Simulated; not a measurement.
# Optical response of a layer of SnI2 (model structure)

Wanted: the polarisability per area and the absorbance of a SnI2 (model structure) sheet. The cell was made here by substitution or stacking, whether or not such a phase is known.

Calculated with an electronic-structure code; DFT, PBE, plane-wave PAW, default files, scalar-relativistic, independent-particle optical response without local fields.

### Step 1. Set-up

The cell holds 3 atoms: 2 I and 1 Sn. Its edges and angles: a = 4.307 Å, b = 4.307 Å, c = 30.882 Å, α = 90.0°, β = 90.0°, γ = 120.0°. All Ge replaced by Sn in a single layer of GeI2. Vacuum lies along c. The height across the vacuum is the one that the program set for its solve, not the one typed.

### Step 2. Relaxation

The structure was built or cut out here, so it is relaxed before any spectrum is computed.

This step: DFT, PBE, plane-wave PAW, default files, scalar-relativistic, relaxation.

Contents of input.yaml:

```yaml
crystal:
  lattice:
    - [4.30744472, 0.0, 0.0]
    - [-2.15372236, 3.73035656, 0.0]
    - [0.0, 0.0, 19.395]
  atoms:
    - { symbol: I, position: [0.0, 0.0, 0.59128295] }
    - { symbol: I, position: [0.66666667, 0.33333333, 0.40871705] }
    - { symbol: Sn, position: [0.33333333, 0.66666667, 0.5] }
  periodic: [true, true, false]
kpoints:
  mp_grid: { grid: [7, 7, 1] }
scf:
  occupations: { method: fermi_dirac, width: 0.05 }
hamiltonian:
  xc: pbe
  pseudopotentials: { kind: paw }
output:
  forces: true
  stress: true
relax:
  f_tol: 0.02
  max_steps: 50
  cell: {}
```

The run is started by

```console
dft run input.yaml --threads 4 --pin off --max-ram 8192MiB --backend cpu --events-out ev --progress --plain --runs-dir out
```

Numbers of over 12 decimals in the logs are rounded to 6 here.

The program printed:

```text
Warning: crystal.periodic: the lattice vector that does not repeat stood 0.000° off the slab's normal, 19.395 Å along it as the deck builds it. The run solves the slab on a vector along the normal, 30.882 Å long, with every atom where it was (on the deck's vector they left 15.85 Å outside them, and the widest stretch free of ions among them is 1.77 Å). A fractional position that the run reports is one of the run's ce [...]
crystal.periodic: the lattice vector that does not repeat stood 0.000° off the slab's normal, 19.395 Å along it as the deck builds it. The run solves the slab on a vector along the normal, 30.882 Å long, with every atom where it was (on the deck's vector they left 15.85 Å outside them, and the widest stretch free of ions among them is 1.77 Å). A fractional position that the run reports is one of the run's cell, which [...]
Engine: dft, x86_64-unknown-linux-gnu
Pseudopotentials: kind: paw
Pseudopotential: I, paw, valence charge 17, recommended cutoff 420 eV (normal), I.paw
Pseudopotential: Sn, paw, valence charge 14, recommended cutoff 420 eV (normal), Sn.paw
Functional definition: PBE
  parameter kappa = 0.804
  parameter beta = 0.066725
  exchange = pbe_x(kappa = kappa, mu = beta*pi^2/3)
  correlation = pbe_c(beta = beta)
Crystal: 3 atoms, lattice volume = 496.217 Å³
Basis set: ecut = 420 eV, 9625 PW (Γ), exchange–correlation on 60×60×432 points (8 copies of the dense FFT grid, shifted against one another)
Bands: 29, of which v1, the nominal top of the filled ones, is band 24 counted from 1 (23 counted from 0)
Symmetry: 12 space group operations
Space group: P-3m1 (ITA 164), of the structure as read, at distance tolerance 7.9e-5 Å
k-points: 8 of 49
Non-local potential: I, projectors of the file, l = 0: 2, l = 1: 2, l = 2: 2, l = 3: 2
Non-local potential: Sn, projectors of the file, l = 0: 2, l = 1: 2, l = 2: 2, l = 3: 2
PAW form: soft (Blöchl's): semilocal exchange-correlation on the pseudo side does not see the compensation charge
PAW one-centre angular grid: I, 590 points (default); XC on 64 Gauss nodes
PAW one-centre angular grid: Sn, 590 points (default); XC on 64 Gauss nodes
Initial density: superposition of atomic densities (neutral atoms: chi_scale 0, normalization atom), corrected by the library's trained network
Initial wavefunctions: pseudopotential atomic-orbital guess
Functional: x = pbe(κ = 0.804, μ = 0.219515), c = pbe(β = 0.066725)
SCF iter   1: F=—  HF=-21051.334773 eV  |F-HF|=—  |Δ(HF+E_count)|=         —  Δρ=8.46e-4  dr2=7.08e-3  ethr=1.77e-3  ⟨swp⟩=15.5  Hψ=1661  notcnv=0
preconditioner: auto → Resta (q_TF=auto, 1.849 Å⁻¹)  ε∞=1.6  [insulator: Δε(μ)=1.830 eV  Ē_g=9.190 eV  σ=0.050 eV  W_gap=1.00  n_scr=60 (ndim 8)  ℏωp=7.1 eV  f_vac=0.760  D(μ)=0.00/eV (n_scr^D=0)  ε∞_Penn≈1.6  vacuum switching on, ρ_ref=6.1e-3 e/Å³]
SCF iter   2: F=—  HF=-21051.334506 eV  |F-HF|=—  |Δ(HF+E_count)|=   2.66e-4  Δρ=4.34e-4  dr2=1.13e-3  ethr=1.48e-5  ⟨swp⟩=4.2  Hψ=693  notcnv=0  defer=6
SCF iter   3: F=—  HF=-21051.334735 eV  |F-HF|=—  |Δ(HF+E_count)|=   2.29e-4  Δρ=1.78e-4  dr2=2.70e-4  ethr=2.35e-6  ⟨swp⟩=2.6  Hψ=380  notcnv=0  defer=6
SCF iter   4: F=—  HF=-21051.334842 eV  |F-HF|=—  |Δ(HF+E_count)|=   1.07e-4  Δρ=7.23e-5  dr2=4.49e-5  ethr=5.63e-7  ⟨swp⟩=4.0  Hψ=486  notcnv=0  defer=6
SCF iter   5: F=—  HF=-21051.334811 eV  |F-HF|=—  |Δ(HF+E_count)|=   3.12e-5  Δρ=2.41e-5  dr2=3.85e-6  ethr=9.36e-8  ⟨swp⟩=3.4  Hψ=404  notcnv=0  defer=6
SCF iter   6: F=—  HF=-21051.334816 eV  |F-HF|=—  |Δ(HF+E_count)|=   4.73e-6  Δρ=4.81e-6  dr2=1.19e-7  ethr=8.02e-9  ⟨swp⟩=2.9  Hψ=353  notcnv=0  defer=6
SCF iter   7: F=-21051.334816 eV  HF=-21051.334816 eV  |F-HF|=1.07e-8  |Δ(HF+E_count)|=   5.93e-7  Δρ=7.26e-7  dr2=3.03e-9  ethr=2.08e-10  ⟨swp⟩=6.4  Hψ=933  notcnv=0
SCF 1 converged in 7 iterations: F = -21051.334816 eV  dr2 = 3.03e-9
  greatest PAW one-centre occupation: 0.999 electrons in one spin orbital (limit 2), on the I atom at site 1 (counted from 0), in its partial waves of l = 2
relax step   1: F+E_penalty+E_count = -21051.33481614 eV  Δ(F+E_penalty+E_count) = +0.000e0 eV  max|allowed force component| = 9.497e-1 eV/Å  Δτ_max = 0.0000 Å  P = +3.873 N/m  Ω = 496.217 Å³  fix = [c, alpha, beta]  reactions: c +0.000 N/m  (7 SCF iters, dr2 threshold 1.00e-7 eV, accepted)
Crystal: 3 atoms, lattice volume = 509.610 Å³
Basis set: ecut = 420 eV, 10021 PW (Γ), exchange–correlation on 60×60×432 points (8 copies of the dense FFT grid, shifted against one another)
Initial density: handed on by an earlier stage of this run
Initial wavefunctions: those handed on with the density
iter 1 solved again at ethr=2.19e-4 eV; its pass at ethr=3.10e-3 eV (dr2=1.05e-1 eV) is discarded
SCF iter   1: F=—  HF=-21051.589378 eV  |F-HF|=—  |Δ(HF+E_count)|=         —  Δρ=2.83e-3  dr2=1.04e-1  ethr=2.19e-4  ⟨swp⟩=2.2  Hψ=1574  notcnv=0
preconditioner: auto → Resta (q_TF=auto, 1.840 Å⁻¹)  ε∞=1.6  [insulator: Δε(μ)=2.315 eV  Ē_g=8.853 eV  σ=0.050 eV  W_gap=1.00  n_scr=60 (ndim 8)  ℏωp=7.0 eV  f_vac=0.748  D(μ)=0.00/eV (n_scr^D=0)  ε∞_Penn≈1.6  vacuum switching on, ρ_ref=5.7e-3 e/Å³]
SCF iter   2: F=—  HF=-21051.571673 eV  |F-HF|=—  |Δ(HF+E_count)|=   1.77e-2  Δρ=1.47e-3  dr2=2.20e-2  ethr=2.16e-4  ⟨swp⟩=4.0  Hψ=401  notcnv=0
SCF iter   3: F=—  HF=-21051.567375 eV  |F-HF|=—  |Δ(HF+E_count)|=   4.30e-3  Δρ=8.42e-4  dr2=1.96e-3  ethr=4.58e-5  ⟨swp⟩=3.0  Hψ=443  notcnv=0  defer=3
SCF iter   4: F=—  HF=-21051.567351 eV  |F-HF|=—  |Δ(HF+E_count)|=   2.40e-5  Δρ=1.73e-4  dr2=1.01e-4  ethr=4.09e-6  ⟨swp⟩=2.4  Hψ=338  notcnv=0  defer=3
SCF iter   5: F=—  HF=-21051.567310 eV  |F-HF|=—  |Δ(HF+E_count)|=   4.16e-5  Δρ=2.69e-5  dr2=3.19e-6  ethr=2.10e-7  ⟨swp⟩=3.6  Hψ=491  notcnv=0  defer=3
SCF iter   6: F=—  HF=-21051.567313 eV  |F-HF|=—  |Δ(HF+E_count)|=   3.15e-6  Δρ=6.88e-6  dr2=3.35e-7  ethr=6.25e-10  ⟨swp⟩=7.4  Hψ=1079  notcnv=0
SCF iter   7: F=-21051.567313 eV  HF=-21051.567313 eV  |F-HF|=5.80e-9  |Δ(HF+E_count)|=   1.65e-8  Δρ=1.69e-6  dr2=1.89e-8  ethr=6.25e-10  ⟨swp⟩=5.0  Hψ=791  notcnv=0
SCF 2 converged in 7 iterations: F = -21051.567313 eV  dr2 = 1.89e-8
relax step   2: F+E_penalty+E_count = -21051.56731275 eV  Δ(F+E_penalty+E_count) = -2.325e-1 eV  max|allowed force component| = 2.926e-2 eV/Å  Δτ_max = 0.1941 Å  P = +1.041 N/m  Ω = 509.610 Å³  energy of the carried Pulay correction = -4.197e-4 eV  fix = [c, alpha, beta]  reactions: c +0.000 N/m  (7 SCF iters, dr2 threshold 3.00e-7 eV, accepted)
Crystal: 3 atoms, lattice volume = 525.021 Å³
Basis set: ecut = 420 eV, 10357 PW (Γ), exchange–correlation on 60×60×432 points (8 copies of the dense FFT grid, shifted against one another)
iter 1 solved again at ethr=2.04e-6 eV; its pass at ethr=3.10e-3 eV (dr2=9.80e-4 eV) is discarded
SCF iter   1: F=—  HF=-21051.595458 eV  |F-HF|=—  |Δ(HF+E_count)|=         —  Δρ=4.63e-4  dr2=9.51e-4  ethr=2.04e-6  ⟨swp⟩=4.2  Hψ=1726  notcnv=0
preconditioner: auto → Resta (q_TF=auto, 1.831 Å⁻¹)  ε∞=1.6  [insulator: Δε(μ)=2.202 eV  Ē_g=8.783 eV  σ=0.050 eV  W_gap=1.00  n_scr=72 (ndim 8)  ℏωp=6.9 eV  f_vac=0.752  D(μ)=0.00/eV (n_scr^D=0)  ε∞_Penn≈1.6  vacuum switching on, ρ_ref=5.6e-3 e/Å³]
SCF iter   2: F=—  HF=-21051.595308 eV  |F-HF|=—  |Δ(HF+E_count)|=   1.49e-4  Δρ=2.32e-4  dr2=2.20e-4  ethr=1.98e-6  ⟨swp⟩=2.0  Hψ=282  notcnv=0
SCF iter   3: F=—  HF=-21051.595256 eV  |F-HF|=—  |Δ(HF+E_count)|=   5.22e-5  Δρ=5.35e-5  dr2=5.79e-5  ethr=4.59e-7  ⟨swp⟩=3.5  Hψ=434  notcnv=0
SCF iter   4: F=—  HF=-21051.595247 eV  |F-HF|=—  |Δ(HF+E_count)|=   9.23e-6  Δρ=1.92e-5  dr2=2.41e-6  ethr=1.21e-7  ⟨swp⟩=3.2  Hψ=455  notcnv=0
SCF iter   5: F=-21051.595249 eV  HF=-21051.595249 eV  |F-HF|=1.34e-7  |Δ(HF+E_count)|=   1.69e-6  Δρ=4.95e-6  dr2=1.27e-7  ethr=6.25e-10  ⟨swp⟩=4.8  Hψ=1125  notcnv=0
SCF 3 converged in 5 iterations: F = -21051.595249 eV  dr2 = 1.27e-7
relax step   3: F+E_penalty+E_count = -21051.59524885 eV  Δ(F+E_penalty+E_count) = -2.794e-2 eV  max|allowed force component| = 2.530e-2 eV/Å  Δτ_max = 0.0352 Å  P = +0.668 N/m  Ω = 525.021 Å³  energy of the carried Pulay correction = -8.891e-4 eV  fix = [c, alpha, beta]  reactions: c +0.000 N/m  (5 SCF iters, dr2 threshold 3.00e-7 eV, accepted)
[...]
relax step   4: F+E_penalty+E_count = -21051.61902485 eV  Δ(F+E_penalty+E_count) = -2.378e-2 eV  max|allowed force component| = 7.672e-3 eV/Å  Δτ_max = 0.0736 Å  P = +0.064 N/m  Ω = 556.139 Å³  energy of the carried Pulay correction = -1.795e-3 eV  fix = [c, alpha, beta]  reactions: c +0.000 N/m  (6 SCF iters, dr2 threshold 3.00e-7 eV, accepted)
[...]
relax step   5: F+E_penalty+E_count = -21051.61928729 eV  Δ(F+E_penalty+E_count) = -2.624e-4 eV  max|allowed force component| = 1.801e-3 eV/Å  Δτ_max = 0.0108 Å  P = +0.002 N/m  Ω = 560.257 Å³  energy of the carried Pulay correction = -1.911e-3 eV  fix = [c, alpha, beta]  reactions: c +0.000 N/m  (6 SCF iters, dr2 threshold 5.65e-9 eV, accepted)
Basis set: ecut = 420 eV, 11053 PW (Γ), exchange–correlation on 64×64×432 points (8 copies of the dense FFT grid, shifted against one another)
Initial wavefunctions: pseudopotential atomic-orbital guess (no wavefunctions were taken with the density)
iter 1 solved again at ethr=5.01e-6 eV; its pass at ethr=3.10e-3 eV (dr2=2.40e-3 eV) is discarded
SCF iter   1: F=—  HF=-21051.573179 eV  |F-HF|=—  |Δ(HF+E_count)|=         —  Δρ=5.75e-4  dr2=8.99e-5  ethr=5.01e-6  ⟨swp⟩=4.2  Hψ=2129  notcnv=0
preconditioner: auto → Resta (q_TF=auto, 1.811 Å⁻¹)  ε∞=1.6  [insulator: Δε(μ)=2.048 eV  Ē_g=8.689 eV  σ=0.050 eV  W_gap=1.00  n_scr=70 (ndim 8)  ℏωp=6.7 eV  f_vac=0.759  D(μ)=0.00/eV (n_scr^D=0)  ε∞_Penn≈1.6  vacuum switching on, ρ_ref=5.5e-3 e/Å³]
SCF iter   2: F=—  HF=-21051.603841 eV  |F-HF|=—  |Δ(HF+E_count)|=   3.07e-2  Δρ=2.88e-4  dr2=2.94e-5  ethr=1.87e-7  ⟨swp⟩=3.1  Hψ=433  notcnv=0
SCF iter   3: F=—  HF=-21051.614894 eV  |F-HF|=—  |Δ(HF+E_count)|=   1.11e-2  Δρ=1.52e-4  dr2=6.55e-6  ethr=6.12e-8  ⟨swp⟩=2.9  Hψ=367  notcnv=0
SCF iter   4: F=—  HF=-21051.619816 eV  |F-HF|=—  |Δ(HF+E_count)|=   4.92e-3  Δρ=5.40e-5  dr2=1.98e-6  ethr=1.36e-8  ⟨swp⟩=3.2  Hψ=382  notcnv=0
SCF iter   5: F=—  HF=-21051.620860 eV  |F-HF|=—  |Δ(HF+E_count)|=   1.04e-3  Δρ=4.59e-6  dr2=9.46e-8  ethr=4.13e-9  ⟨swp⟩=2.9  Hψ=341  notcnv=0
SCF iter   6: F=—  HF=-21051.620871 eV  |F-HF|=—  |Δ(HF+E_count)|=   1.09e-5  Δρ=8.10e-7  dr2=4.45e-9  ethr=1.97e-10  ⟨swp⟩=3.6  Hψ=494  notcnv=0
SCF iter   7: F=—  HF=-21051.620871 eV  |F-HF|=—  |Δ(HF+E_count)|=   3.79e-7  Δρ=1.96e-7  dr2=4.17e-10  ethr=9.28e-12  ⟨swp⟩=3.4  Hψ=452  notcnv=0
SCF iter   8: F=—  HF=-21051.620871 eV  |F-HF|=—  |Δ(HF+E_count)|=   4.06e-8  Δρ=6.24e-8  dr2=4.01e-11  ethr=1.00e-12  ⟨swp⟩=2.6  Hψ=358  notcnv=0
SCF iter   9: F=-21051.620871 eV  HF=-21051.620871 eV  |F-HF|=2.76e-10  |Δ(HF+E_count)|=   3.54e-9  Δρ=1.29e-8  dr2=2.95e-12  ethr=1.00e-12  ⟨swp⟩=8.2  Hψ=1182  notcnv=0
SCF 6 converged in 9 iterations: F = -21051.620871 eV  dr2 = 2.95e-12
relax step   6: F+E_penalty+E_count = -21051.62087098 eV  Δ(F+E_penalty+E_count) = -1.584e-3 eV  max|allowed force component| = 2.315e-3 eV/Å  Δτ_max = 0.0000 Å  P = +0.002 N/m  Ω = 560.257 Å³  fix = [c, alpha, beta]  reactions: c +0.000 N/m  stress off target by 1.98e-3 N/m on what of the cell is left free  SCF on the basis re-selected at this cell (its energy is not comparable with the rows above)  (9 SCF iters)
basis re-selected at this cell: Δ(F+E_penalty+E_count) = -1.584e-3 eV, ΔP = -0.000 N/m vs the last step (what re-selecting the basis moved, of the pressure what is left beyond the Pulay correction that the steps carried, after the strain that the cell walked since its last selection, with what the two solves' SCF thresholds leave and, on support functions, any second-order correction that the steps lacked; it is no measure of the basis error at this ecutwfc). The dense FFT grid was sized anew with the basis: this SCF ran on 32×32×216 points, the steps before it on 30×30×216, so part of this shift can come from that change (see relax.cell in the input reference). [rest of the remark cut]
SCF converged after 9 iterations
Free energy (F): -21051.620871 eV
Harris-Foulkes:  -21051.620871 eV  (|F-HF|=2.76e-10)
Internal energy: -21051.620871 eV  (E = F + TS)
E sigma→0 (E₀):  -21051.620871 eV
Fermi energy:    -4.930691 eV
--- Per-component energies (eV) ---
  E_band       = -1453.632856
  E_kinetic    = 560.179721
  E_local      = -72329.240862  (includes V_loc(G=0)·N_el)
  E_nonlocal   = -215.229918
  E_hartree    = 36030.956595
  E_xc         = -638.482050
  E_vxc        = -352.165345  (∫ρ·V_xc dr)
  E_paw        = -13763.141886  (= ΣΔE_a)
  E_vpaw       = -1179.089374  (= ΣTr[D̂ρ^β])
  E_aug_tail   = -0.000019  (compensation charges beyond the density's cutoff)
  E_ewald      = 29303.337549
  E_smearing   = -0.000000  (= −TS)
  E_closure    = -0.000000  (closes the sum)
  Σ components = -21051.620871   (vs F -21051.620871, Δ=0.00e0)
--- Forces (eV/Å), atoms counted from 1 ---
  atom   1  I      0.00000000    -0.00000000    -0.00231474
  atom   2  I     -0.00000000     0.00000000     0.00231474
  atom   3  Sn    -0.00000000     0.00000000     0.00000000
  max |Σ_I F_I| component: 9.25e-18 eV/Å
--- 2D stress c σ (N/m, compression-positive) ---
        0.001983      -0.000000      -0.000000
        0.000000       0.001983      -0.000000
       -0.000000      -0.000000       0.000000
  P = ½ c Tr σ = 0.0020 N/m
--- Relaxed structure (5 steps of the walk, 5 accepted, 1 SCFs on fresh bases) ---
  F+E_penalty+E_count = -21051.62087098 eV   max|allowed force component| = 2.315e-3 eV/Å   (the final SCF, on the basis selected at the relaxed cell)
  cell:  # Å, volume = 560.2570 Å³
    - [4.576964, 0.0, 0]
    - [-2.288482, 3.963767, 0]
    - [0, 0, 30.881731261]
  atoms:
    - { symbol: I, position: [2.217392493831788e-18, 0, 0.373763] }
    - { symbol: I, position: [0.666667, 0.333333, 0.254279] }
    - { symbol: Sn, position: [0.333333, 0.666667, 0.314021] }
```

Elapsed: 9.2 s, on 4 threads of Intel Xeon Platinum 8488C (Sapphire Rapids), shared host; peak memory 0.95 GiB.

With the open boundary the program solves in a cell lengthened to 30.9 Å along the normal; volumes below are of that cell.

The steps of the relaxation:

```
step  energy less that of the first step (eV)  largest force component (eV/Å)  volume (Å³)
   1                                   0.0000                          0.9497       496.22
   2                                  -0.2325                          0.0293       509.61
   3                                  -0.2604                          0.0253       525.02
   4                                  -0.2842                          0.0077       556.14
   5                                  -0.2845                          0.0018       560.26
  6*                                  -0.2861                          0.0023       560.26
```

Relaxation steps marked * repeat the geometry before them on a plane-wave basis chosen anew for their cell, so energy and pressure can jump there.

Forces are held to the 12 operations that the run works with; a distortion that breaks them can't arise in this run.

```
cell as run  before  after  change
      a (Å)   4.307  4.577  +6.3 %
      b (Å)   4.307  4.577  +6.3 %
```

The atoms that moved most (Å, along periodic axes as changes of fractional coordinates times the final cell, across vacuum about the mean position):

```
atom     dx     dy      dz  length
  I2  0.000  0.000  -0.075   0.075
  I1  0.000  0.000   0.075   0.075
```

The relaxed structure:

```cif
data_structure
_symmetry_space_group_name_H-M 'P 1'
_symmetry_Int_Tables_number 1
_cell_length_a 4.5770
_cell_length_b 4.5770
_cell_length_c 30.8817
_cell_angle_alpha 90.000
_cell_angle_beta 90.000
_cell_angle_gamma 120.000
_cell_volume 560.26
loop_
_atom_site_label
_atom_site_type_symbol
_atom_site_fract_x
_atom_site_fract_y
_atom_site_fract_z
_atom_site_occupancy
I1 I 0.00000 0.00000 0.37376 1
I2 I 0.66667 0.33333 0.25428 1
Sn3 Sn 0.33333 0.66667 0.31402 1
```

The relaxation ends with a largest force component of 0.0023 eV/Å.

### Step 3. Ground state and bands

The self-consistent density comes first; it also tells whether there is a gap, which decides the occupations and the need for a Drude term.

This step: DFT, PBE, plane-wave PAW, default files, scalar-relativistic, ground state.

The cell differs from the one that the last finished run ended in (c 30.882 → 18.690 Å).

Contents of input.yaml:

```yaml
crystal:
  lattice:
    - [4.5769642946, 0.0, 0.0]
    - [-2.2884821473, 3.9637673513, 0.0]
    - [0.0, 0.0, 18.69]
  atoms:
    - { symbol: I, position: [0.0, 0.0, 0.5987125386] }
    - { symbol: I, position: [0.6666666667, 0.3333333333, 0.4012874614] }
    - { symbol: Sn, position: [0.3333333333, 0.6666666667, 0.5] }
kpoints:
  mp_grid: { grid: [7, 7, 1] }
  band_path:
    path:
      - [0.0, 0.0, 0.0]
      - [0.5, 0.0, 0.0]
      - [0.33333333, 0.33333333, 0.0]
      - [0.0, 0.0, 0.0]
    npoints: 20
scf:
  occupations: { method: fermi_dirac, width: 0.05 }
  n_extra_bands: 7
hamiltonian:
  xc: pbe
  pseudopotentials: { kind: paw }
output:
  forces: true
  stress: true
  populations: true
  write_bands: true
```

The program printed:

```text
[...]
Crystal: 3 atoms, lattice volume = 339.074 Å³
Basis set: ecut = 420 eV, 6657 PW (Γ), exchange–correlation on 64×64×250 points (8 copies of the dense FFT grid, shifted against one another)
Bands: 31, of which v1, the nominal top of the filled ones, is band 24 counted from 1 (23 counted from 0)
Symmetry: 12 space group operations
[...]
k-points: 8 of 49
[...]
SCF iter   1: F=—  HF=-21051.620804 eV  |F-HF|=—  |Δ(HF+E_count)|=         —  Δρ=7.31e-4  dr2=5.56e-3  ethr=1.77e-3  ⟨swp⟩=12.1  Hψ=1421  notcnv=0
[...]
SCF iter   7: F=-21051.620867 eV  HF=-21051.620867 eV  |F-HF|=4.61e-9  |Δ(HF+E_count)|=   3.06e-7  Δρ=9.72e-7  dr2=5.77e-9  ethr=2.08e-10  ⟨swp⟩=13.5  Hψ=1215  notcnv=0
SCF 1 converged in 7 iterations: F = -21051.620867 eV  dr2 = 5.77e-9
[...]
NSCF: frozen V_eff on 61 k-points
SCF converged after 7 iterations
Free energy (F): -21051.620867 eV
[...]
Internal energy: -21051.620867 eV  (E = F + TS)
E sigma→0 (E₀):  -21051.620867 eV
Fermi energy:    -0.916369 eV
[...]
--- Forces (eV/Å), atoms counted from 1 ---
  atom   1  I      0.00000000     0.00000000    -0.00232859
  atom   2  I      0.00000000    -0.00000000     0.00232859
  atom   3  Sn     0.00000000     0.00000000     0.00000000
  max |Σ_I F_I| component: 5.52e-30 eV/Å
--- Stress (GPa, compression-positive) ---
        0.001039       0.000000      -0.000000
       -0.000000       0.001039       0.000000
       -0.000000      -0.000000      -0.004092
  P = ⅓ Tr σ = -0.0007 GPa (-0.007 kbar)
--- Band table (eV; the first three rows and the last of 8) ---
  k-point 0: bands = [... 20 lower, -3.1438, -2.9678, -2.9678, -2.3849, 0.0530, 0.9214, 0.9214, 3.3786, ... 3 higher]
  k-point 1: bands = [... 20 lower, -3.4083, -3.2730, -2.9145, -2.0477, 0.4835, 0.9975, 1.1093, 3.6562, ... 3 higher]
  k-point 2: bands = [... 20 lower, -3.7755, -3.2280, -2.9742, -2.1922, 0.7278, 1.4288, 1.6611, 3.6285, ... 3 higher]
  k-point 7: bands = [... 20 lower, -4.3381, -3.3670, -3.1745, -2.1051, 1.4077, 1.6058, 1.9386, 4.5878, ... 3 higher]
--- Löwdin populations: 3 sites ---
  site symbol       q [e]
     0      I     17.1398
     1      I     17.1398
     2     Sn     13.6367
  spilling = 0.001742 (of n_electrons = 48.000000)
```

Wall time 3.5 s (4 threads); peak memory 0.82 GiB; 13 s of CPU time.

Numbers from this step:

```
free energy                  : -21051.6209 eV
Fermi energy                 : -0.9164 eV
gap by band count            : 2.051 eV
electrons                    : 48
symmetry operations          : 12
gap on the k-mesh            : 2.051 eV
gap on the path              : 2.043 eV
least direct gap on the path : 2.432 eV
```

There is a gap, 2.04 eV on the path, so no carriers' term is needed.

Electronic bands along the path, in eV, zero at the Fermi level; v1 is the highest filled band, c1 the lowest empty one:

```
  point     v4     v3     v2     v1    c1    c2    c3    c4
      Γ  -2.23  -2.05  -2.05  -1.47  0.97  1.84  1.84  4.29
halfway  -2.77  -2.33  -2.04  -1.19  1.59  2.27  2.45  4.62
      M  -3.12  -2.29  -2.15  -1.67  1.78  2.52  2.76  4.15
halfway  -3.29  -2.36  -2.28  -1.33  2.25  2.40  2.79  4.63
      K  -3.60  -2.35  -2.35  -1.19  2.45  2.45  2.93  5.71
halfway  -2.70  -2.37  -2.17  -1.10  1.93  2.19  2.50  4.82
      Γ  -2.23  -2.05  -2.05  -1.47  0.97  1.84  1.84  4.29
```

(Continued in part 2 of 2.)

[Logs are printed without paths, hosts, clocks, repeated set-up lines and the standing remarks that a program may print on its own settings, such as how far it seeks lower states.]

[Hosts, paths, dates, database ids (printed as entryN), source tags and the programs' standing remarks are cut or masked in the printed files.]
